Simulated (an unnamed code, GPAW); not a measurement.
# TiS2: what the settings do to the optical spectrum

Settings are changed, step by step, from a base run on TiS2. The cell is first relaxed with the unnamed code.

Program: GPAW 26.7.0. Level of theory: DFT, revPBE, plane-wave PAW (GPAW data sets), scalar-relativistic, RPA, optical limit. Results are calculated unless marked as measured.

## Step 1: Starting point

The cell holds 3 atoms: 1 Ti and 2 S. Cell: a = 3.412 Å, b = 3.412 Å, c = 29.495 Å, α = 90.0°, β = 90.0°, γ = 120.0°. It derives from TiS2. One layer cut from layered TiS2. Vacuum lies along c. The height across the vacuum is the one that the program set for its solve, not the one typed.

## Step 2: Relaxation

Spectra hang on bond lengths, so the cell is first brought to its minimum.

This step: DFT, revPBE, plane-wave PAW, default files, scalar-relativistic, relaxation (unnamed code).

File input.yaml:

```yaml
crystal:
  lattice:
    - [3.412, 0.0, 0.0]
    - [-1.706, 2.95487868, 0.0]
    - [0.0, 0.0, 18.8475]
  atoms:
    - { symbol: Ti, position: [0.0, 0.0, 0.5] }
    - { symbol: S, position: [0.33333333, 0.66666667, 0.42445948] }
    - { symbol: S, position: [0.66666667, 0.33333333, 0.57554052] }
  periodic: [true, true, false]
kpoints:
  mp_grid: { grid: [8, 8, 1] }
scf:
  occupations: { method: fermi_dirac, width: 0.05 }
hamiltonian:
  xc: revpbe
output:
  forces: true
  stress: true
  write_density: true
  write_potential: true
  elf: true
  volumetric_format: npy
relax:
  f_tol: 0.02
  max_steps: 50
  cell: {}
```

Started as:

```
$ dft run input.yaml --threads 1 --pin off --max-ram 4096MiB --backend cpu --events-out ev --progress --plain --runs-dir out
```

Numbers of over 12 decimals in the logs are rounded to 6 here.

What it wrote:

```text
[...]
F+E_penalty+E_count = -4315.82279390 eV   max|allowed force component| = 1.965e-2 eV/Å   (the final SCF, on the basis selected at the relaxed cell)
  cell:  # Å, volume = 303.5975 Å³
    - [3.447542, 0, 0]
    - [-1.723771, 2.985659, 0]
    - [0, 0, 29.495000]
  atoms:
    - { symbol: Ti, position: [0, 0, 0.319503] }
    - { symbol: S, position: [0.333333, 0.666667, 0.271477] }
    - { symbol: S, position: [0.666667, 0.333333, 0.367530] }
[key lines of the parts left out:]
SCF converged after 6 iterations
Free energy (F): -4315.822794 eV
Fermi energy:    -5.741282 eV
P = ½ c Tr σ = 0.0076 N/m
```

It took 12 s on 1 thread of Arm Neoverse V2, shared host; peak memory 0.47 GiB.

With the open boundary the program solves in a cell lengthened to 29.5 Å along the normal; volumes below are of that cell.

Relaxation path:

```csv
step,energy less that of the first step (eV),largest force component (eV/Å),volume (Å³)
1,0.0000,0.1200,297.37
2,-0.0057,0.0192,301.35
3,-0.0062,0.0197,303.60
4*,-0.0063,0.0196,303.60
```

Relaxation steps marked * repeat the geometry before them on a plane-wave basis chosen anew for their cell, so energy and pressure can jump there.

The run keeps the 12 symmetry operations that it works with, so distortions that break them were not tested.

```csv
cell as run,before,after,change
a (Å),3.412,3.448,+1.0 %
b (Å),3.412,3.448,+1.0 %
```

The relaxed structure:

```cif
data_structure
_symmetry_space_group_name_H-M 'P 1'
_symmetry_Int_Tables_number 1
_cell_length_a 3.4475
_cell_length_b 3.4475
_cell_length_c 29.4950
_cell_angle_alpha 90.000
_cell_angle_beta 90.000
_cell_angle_gamma 120.000
_cell_volume 303.60
loop_
_atom_site_label
_atom_site_type_symbol
_atom_site_fract_x
_atom_site_fract_y
_atom_site_fract_z
_atom_site_occupancy
Ti1 Ti 0.00000 0.00000 0.31950 1
S2 S 0.33333 0.66667 0.27148 1
S3 S 0.66667 0.33333 0.36753 1
```

The relaxation ends with a largest force component of 0.020 eV/Å.

## Step 3: Ground state

The self-consistent density comes first; it also tells whether there is a gap, which decides the occupations and the need for a Drude term.

This step: DFT, revPBE, plane-wave PAW (GPAW data sets), scalar-relativistic, ground state (GPAW 26.7.0).

The cell differs from the one that the last finished run ended in (c 29.495 → 18.848 Å).

File gs.py:

```python
from ase import Atoms
from ase.dft.bandgap import bandgap
from gpaw import GPAW, PW, FermiDirac

atoms = Atoms(['Ti', 'S', 'S'],
              cell=[[3.44754201, 0.00000000, 0.00000000],
                    [-1.72377101, 2.98565896, 0.00000000],
                    [0.00000000, 0.00000000, 18.84750000]],
              scaled_positions=[[0.00000000, 0.00000000, 0.50000000],
                                [0.33333333, 0.66666667, 0.42484169],
                                [0.66666667, 0.33333333, 0.57515831]],
              pbc=[True, True, False])
atoms.calc = GPAW(mode=PW(450), xc='revPBE', kpts={'size': (8, 8, 1), 'gamma': True},
                  occupations=FermiDirac(0.05), maxiter=150, txt='gs.txt')
print('energy (eV)', atoms.get_potential_energy())
print('Fermi level (eV)', atoms.calc.get_fermi_level())
print('valence electrons', atoms.calc.get_number_of_electrons())
print('gap (eV)', bandgap(atoms.calc, output=None)[0])
print('direct gap (eV)', bandgap(atoms.calc, direct=True, output=None)[0])
atoms.calc.write('gs.gpw')
```

Started as:

```
$ OMP_NUM_THREADS=1 python gs.py
```

What it wrote:

```text
__  _  _
 | _ |_)|_||  |
 |__||  | ||/\| - 26.7.0

Versions:
  Python: 3.12.14
  ASE:    3.29.0
  Numpy:  2.5.5
  Scipy:  1.18.1
  Libxc:  7.0.0

Input parameters:
  mode=PW(ecut=450.000000),
  kpts=MonkhorstPack(size=(8, 8, 1), gamma=True),
  maxiter=150,
  occupations=Occupations(name='fermi-dirac', width=0.05, fixmagmom=False),
  xc=XC(name='revPBE')

Diagonalizing LCAO Hamiltonian
Converting LCAO to pw mode

[...]
|         17 |         2.839 |     0.000 |
|         18 |         3.130 |     0.000 |

Gap: 0.173 eV
Transition (v -> c):
  (s=0, k=0, n=11, [0.00, 0.00, 0.00]) -> (s=0, k=16, n=12, [0.50, 0.00, 0.00])
Direct/indirect transitions are different
Direct gap: 0.487 eV
Transition at: (s=0, k=0, n=11, [0.00, 0.00, 0.00])
vacuum-level: 3.458  # V

--- standard output ---
energy (eV) -17.854764
Fermi level (eV) -2.284732
valence electrons 24.0
gap (eV) 0.173497
direct gap (eV) 0.486611
[key lines of the parts left out:]
Converged in 14 steps
Free energy:     -17.856831
dipole moment: (-5.513079, -9.548932, 0.000004)  # |e|*Ang
```

Numbers from this step:

```
energy                 : -17.85 eV
Fermi energy           : -2.285 eV
gap on the k-mesh      : 0.1735 eV
direct gap on the mesh : 0.4866 eV
electrons              : 24
```

There is a gap, 0.17 eV on this mesh (points off the mesh can give less), so no carriers' term is needed.

## Step 4: Bands for the response

The response needs many more empty bands than the density does.

This step: DFT, revPBE, plane-wave PAW (GPAW data sets), scalar-relativistic, bands at fixed density (GPAW 26.7.0).

File nscf.py:

```python
from ase.dft.bandgap import bandgap
from gpaw import GPAW, FermiDirac

calc = GPAW('gs.gpw').fixed_density(kpts={'size': (18, 18, 1), 'gamma': True}, nbands=53, convergence={'bands': 47},
                                    occupations=FermiDirac(0.001), txt='nscf.txt')
print('gap (eV)', bandgap(calc, output=None)[0])
print('direct gap (eV)', bandgap(calc, direct=True, output=None)[0])
print('top band over the Fermi level (eV)', min(calc.get_eigenvalues(kpt=k)[46] for k in range(len(calc.get_ibz_k_points()))) - calc.get_fermi_level())
calc.write('full.gpw', mode='all')
```

Started as:

```
$ OMP_NUM_THREADS=1 python nscf.py
```

What it wrote:

```text
Diagonalizing LCAO Hamiltonian
Converting LCAO to pw mode
convergence criteria:
- Maximum integral of absolute [eigenst]ate change: 4e-08 eV^2 / valence electron
maximum number of iterations: 150

SCF iterations
|iter     |      energy | eigst |  dens |
|iter:   1||             | +3.42 |       |
|iter:   2||             | +2.05 |       |
|iter:   3||             | +1.15 |       |
[...]
|iter:  16||             | -6.74 |       |
|iter:  17||             | -7.11 |       |
|iter:  18||             | -7.62c|       |
SCF steps: 18
  __  _  _
 | _ |_)|_||  |
 |__||  | ||/\| - 26.7.0

Versions:
  Python: 3.12.14
  ASE:    3.29.0
  Numpy:  2.5.5
  Scipy:  1.18.1
  Libxc:  7.0.0

Input parameters:
  mode=PW(ecut=450.000000),
  convergence={'bands': 47},
  gpts=array([18, 18, 96]),
  kpts=MonkhorstPack(size=(18, 18, 1), gamma=True),
  maxiter=150,
  nbands=53,
  occupations=Occupations(name='fermi-dirac', width=0.001, fixmagmom=False),
  parallel={},
  xc=XC(name='revPBE')

--- standard output ---
gap (eV) 0.173497
direct gap (eV) 0.486611
top band over the Fermi level (eV) 17.553527
```

## Step 5: Dielectric function, RPA

Local fields let the induced charge screen the field inside the cell, which as a rule lowers ε, most along directions where the density is uneven.

This step: DFT, revPBE, plane-wave PAW (GPAW data sets), scalar-relativistic, RPA, optical limit (GPAW 26.7.0).

File df.py:

```python
from gpaw.response.df import DielectricFunction

df = DielectricFunction('full.gpw', frequencies={'type': 'nonlinear', 'domega0': 0.03, 'omega2': 8},
                        ecut=50,
                        eta=0.1,
                        nbands=47,
                        truncation='2D',
                        txt='df.txt')
for direction in ['x', 'z']:
    df.get_polarizability(xc='RPA', direction=direction, filename=f'df_{direction}.csv')
```

Started as:

```
$ OMP_NUM_THREADS=1 python df.py
```

What it wrote:

```text
Using integrator: PointIntegrator
NonLinearFrequencyDescriptor(from 0.000 to 80.325 eV, 520 points)
Nonperiodic BCs:  [False False  True]
Using integrator: PointIntegrator
NonLinearFrequencyDescriptor(from 0.000 to 80.325 eV, 520 points)
Nonperiodic BCs:  [False False  True]

Calculating chi0 body with:
    Ground state adapter containing:
    Number of spins: 1
    Number of kpoints: 324
    Number of irreducible kpoints: 91
    Number of completely occupied states: 12
    Number of partially occupied states: 12

    Linear response parametrization:
    q_c: [0.0, 0.0, 0.0]
[...]
Calculating chi0 optical extensions with:
    Ground state adapter containing:
    Number of spins: 1
    Number of kpoints: 324
    Number of irreducible kpoints: 91
    Number of completely occupied states: 12
    Number of partially occupied states: 12

    Linear response parametrization:
    Number of frequency points: 520
    Planewave cutoff: 50.0
    Number of bands: 47
    Number of planewaves: 123
    Broadening (eta): 0.1
Integrating chi0 head and wings.

Symmetries of q_c:
    Direct symmetries (Uq -> q): 4
    Indirect symmetries (TUq -> q): 0
In total 4 allowed symmetries.

91 groups of equivalent kpoints. 71.913580% reduction.

Integral kind: spectral function wings
```

This step gave:

| Item | Value |
| --- | --- |
| static polarisability along x | 10.61 Å |

The absorbance of the free sheet, E ∥ x has structure finer than the step of the table below, so its rows give means over 0.5 eV, whole bins alone (the curve runs from 0 to 17.5 eV). Peaks (eV: height): 1.63: 11.1, 1.91: 10.7, 4.29: 12.2, 7.67: 5.75, 10.52: 9.92, 12.92: 7.38.

Sum at mesh points, not converged in k; values under the direct gap are tails of Lorentzian lines. The absorbance of the free sheet, E ∥ x by photon energy; means over each step:

photon energy (eV), absorbance of the free sheet, E ∥ x (%) and a bar from the least value:
```
      0.5        1.3 
      1.0        3.4 ######
      1.5        7.7 ###################
      2.0        7.3 ##################
      2.5        3.9 ########
      3.0        5.4 ############
      3.5        8.5 ######################
      4.0       11.3 ##############################
      4.5       10.9 #############################
      5.0       10.1 ###########################
      5.5        8.5 ######################
      6.0        5.3 ############
      6.5        4.5 ##########
      7.0        3.0 #####
      7.5        4.2 #########
      8.0        4.3 #########
      8.5        4.8 ##########
      9.0        7.0 #################
      9.5        8.0 ####################
     10.0        9.3 ########################
     10.5        9.6 #########################
     11.0        8.3 #####################
     11.5        6.4 ###############
     12.0        6.3 ###############
     12.5        6.4 ###############
     13.0        7.0 #################
     13.5        6.6 ################
     14.0        6.6 ################
     14.5        6.0 ##############
     15.0        5.2 ############
     15.5        4.1 ########
     16.0        4.0 ########
     16.5        4.6 ##########
     17.0        4.2 #########
```

## Step 6: Local-field cutoff, 100 eV

The size of the dielectric matrix is changed.

File df.py:

```python
from gpaw.response.df import DielectricFunction

df = DielectricFunction('full.gpw', frequencies={'type': 'nonlinear', 'domega0': 0.03, 'omega2': 8},
                        ecut=100,
                        eta=0.1,
                        nbands=47,
                        truncation='2D',
                        txt='df.txt')
for direction in ['z']:
    df.get_polarizability(xc='RPA', direction=direction, filename=f'df_{direction}.csv')
```

Started as:

```
$ OMP_NUM_THREADS=1 python df.py
```

What it wrote:

```text
Using integrator: PointIntegrator
NonLinearFrequencyDescriptor(from 0.000 to 80.325 eV, 520 points)
Nonperiodic BCs:  [False False  True]
Using integrator: PointIntegrator
NonLinearFrequencyDescriptor(from 0.000 to 80.325 eV, 520 points)
Nonperiodic BCs:  [False False  True]

Calculating chi0 body with:
    Ground state adapter containing:
    Number of spins: 1
    Number of kpoints: 324
    Number of irreducible kpoints: 91
    Number of completely occupied states: 12
    Number of partially occupied states: 12

    Linear response parametrization:
    q_c: [0.0, 0.0, 0.0]
[...]
Calculating chi0 optical extensions with:
    Ground state adapter containing:
    Number of spins: 1
    Number of kpoints: 324
    Number of irreducible kpoints: 91
    Number of completely occupied states: 12
    Number of partially occupied states: 12

    Linear response parametrization:
    Number of frequency points: 520
    Planewave cutoff: 100.0
    Number of bands: 47
    Number of planewaves: 433
    Broadening (eta): 0.1
Integrating chi0 head and wings.

Symmetries of q_c:
    Direct symmetries (Uq -> q): 4
    Indirect symmetries (TUq -> q): 0
In total 4 allowed symmetries.

91 groups of equivalent kpoints. 71.913580% reduction.

Integral kind: spectral function wings
```

The Im polarisability per area has structure finer than the step of the table below, so its rows give means over 0.5 eV, whole bins alone (the curve runs from 0 to 17.5 eV). Peaks (eV: height): base run 8.27: 0.228, 12.34: 0.230; local-field cutoff, 100 eV 8.27: 0.233, 12.42: 0.234.

The runs together. Im polarisability per area against photon energy; means over each step:

```csv
photon energy (eV),base run (Å),"local-field cutoff, 100 eV (Å)"
0.5,2.5e-4,2.4e-4
1.0,4.5e-4,4.3e-4
1.5,8.3e-4,8.1e-4
2.0,0.00214,0.00208
2.5,0.00692,0.00692
3.0,0.00441,0.00485
3.5,0.00599,0.00612
4.0,0.00835,0.00852
4.5,0.00920,0.0100
5.0,0.00826,0.00900
5.5,0.00964,0.0102
6.0,0.0157,0.0161
6.5,0.0642,0.0640
7.0,0.0588,0.0593
7.5,0.0694,0.0696
8.0,0.108,0.105
8.5,0.114,0.118
9.0,0.0633,0.0641
9.5,0.0640,0.0624
10.0,0.103,0.0994
10.5,0.129,0.130
11.0,0.126,0.126
11.5,0.168,0.164
12.0,0.207,0.207
12.5,0.221,0.225
13.0,0.182,0.188
13.5,0.175,0.185
14.0,0.143,0.149
14.5,0.158,0.160
15.0,0.195,0.197
15.5,0.258,0.260
16.0,0.286,0.289
16.5,0.344,0.349
17.0,0.411,0.417
```

## Step 7: Broadening, 0.02 eV

The broadening is typed; it stands in for lifetimes and for the finite mesh, and it sets peak heights.

File df.py:

```python
from gpaw.response.df import DielectricFunction

df = DielectricFunction('full.gpw', frequencies={'type': 'nonlinear', 'domega0': 0.03, 'omega2': 8},
                        ecut=50,
                        eta=0.02,
                        nbands=47,
                        truncation='2D',
                        txt='df.txt')
for direction in ['x']:
    df.get_polarizability(xc='RPA', direction=direction, filename=f'df_{direction}.csv')
```

Started as:

```
$ OMP_NUM_THREADS=1 python df.py
```

What it wrote:

```text
Using integrator: PointIntegrator
NonLinearFrequencyDescriptor(from 0.000 to 80.325 eV, 520 points)
Nonperiodic BCs:  [False False  True]
Using integrator: PointIntegrator
NonLinearFrequencyDescriptor(from 0.000 to 80.325 eV, 520 points)
Nonperiodic BCs:  [False False  True]

Calculating chi0 body with:
    Ground state adapter containing:
    Number of spins: 1
    Number of kpoints: 324
    Number of irreducible kpoints: 91
    Number of completely occupied states: 12
    Number of partially occupied states: 12

    Linear response parametrization:
    q_c: [0.0, 0.0, 0.0]
[...]
Calculating chi0 optical extensions with:
    Ground state adapter containing:
    Number of spins: 1
    Number of kpoints: 324
    Number of irreducible kpoints: 91
    Number of completely occupied states: 12
    Number of partially occupied states: 12

    Linear response parametrization:
    Number of frequency points: 520
    Planewave cutoff: 50.0
    Number of bands: 47
    Number of planewaves: 123
    Broadening (eta): 0.02
Integrating chi0 head and wings.

Symmetries of q_c:
    Direct symmetries (Uq -> q): 4
    Indirect symmetries (TUq -> q): 0
In total 4 allowed symmetries.

91 groups of equivalent kpoints. 71.913580% reduction.

Integral kind: spectral function wings
```

Numbers from this step:

```
static polarisability along x : 10.75 Å
```

The absorbance of the free sheet has structure finer than the step of the table below, so its rows give means over 0.5 eV, whole bins alone (the curve runs from 0 to 17.5 eV). Peaks (eV: height): base run 1.63: 11.1, 1.91: 10.7, 4.29: 12.2, 7.67: 5.75, 10.52: 9.92, 12.92: 7.38; broadening, 0.02 eV 1.63: 16.7, 1.91: 18.1, 3.98: 14.6, 4.24: 16.0, 4.56: 12.7, 9.15: 12.3, 10.10: 11.8.

The runs together. Absorbance of the free sheet against photon energy; means over each step:

```csv
photon energy (eV),base run (%),"broadening, 0.02 eV (%)"
0.5,1.32,1.23
1.0,3.38,3.94
1.5,7.65,7.98
2.0,7.31,7.12
2.5,3.86,3.33
3.0,5.35,5.15
3.5,8.46,8.66
4.0,11.3,11.7
4.5,10.9,11.3
5.0,10.1,10.3
5.5,8.54,8.81
6.0,5.34,4.85
6.5,4.49,4.38
7.0,2.95,2.44
7.5,4.24,4.39
8.0,4.32,3.94
8.5,4.76,4.53
9.0,7.01,7.23
9.5,8.05,7.89
10.0,9.32,9.66
10.5,9.57,9.88
11.0,8.27,8.35
11.5,6.38,6.11
12.0,6.27,6.21
12.5,6.45,6.26
13.0,6.95,7.18
13.5,6.58,6.56
14.0,6.63,6.67
14.5,6.01,6.04
15.0,5.21,5.26
15.5,4.11,3.91
16.0,4.02,3.82
16.5,4.64,4.74
17.0,4.25,4.16
```

The static polarisability goes from 10.6 to 10.7 Å.

(Continued in part 2 of 2.)

[Machine, clock and banner lines and Python warnings are left out of the logs.]

[Logs are printed without paths, hosts, clocks, repeated set-up lines and the standing remarks that a program may print on its own settings, such as how far it seeks lower states.]

[Hosts, paths, dates, database ids (printed as entryN), source tags and the programs' standing remarks are cut or masked in the printed files.]
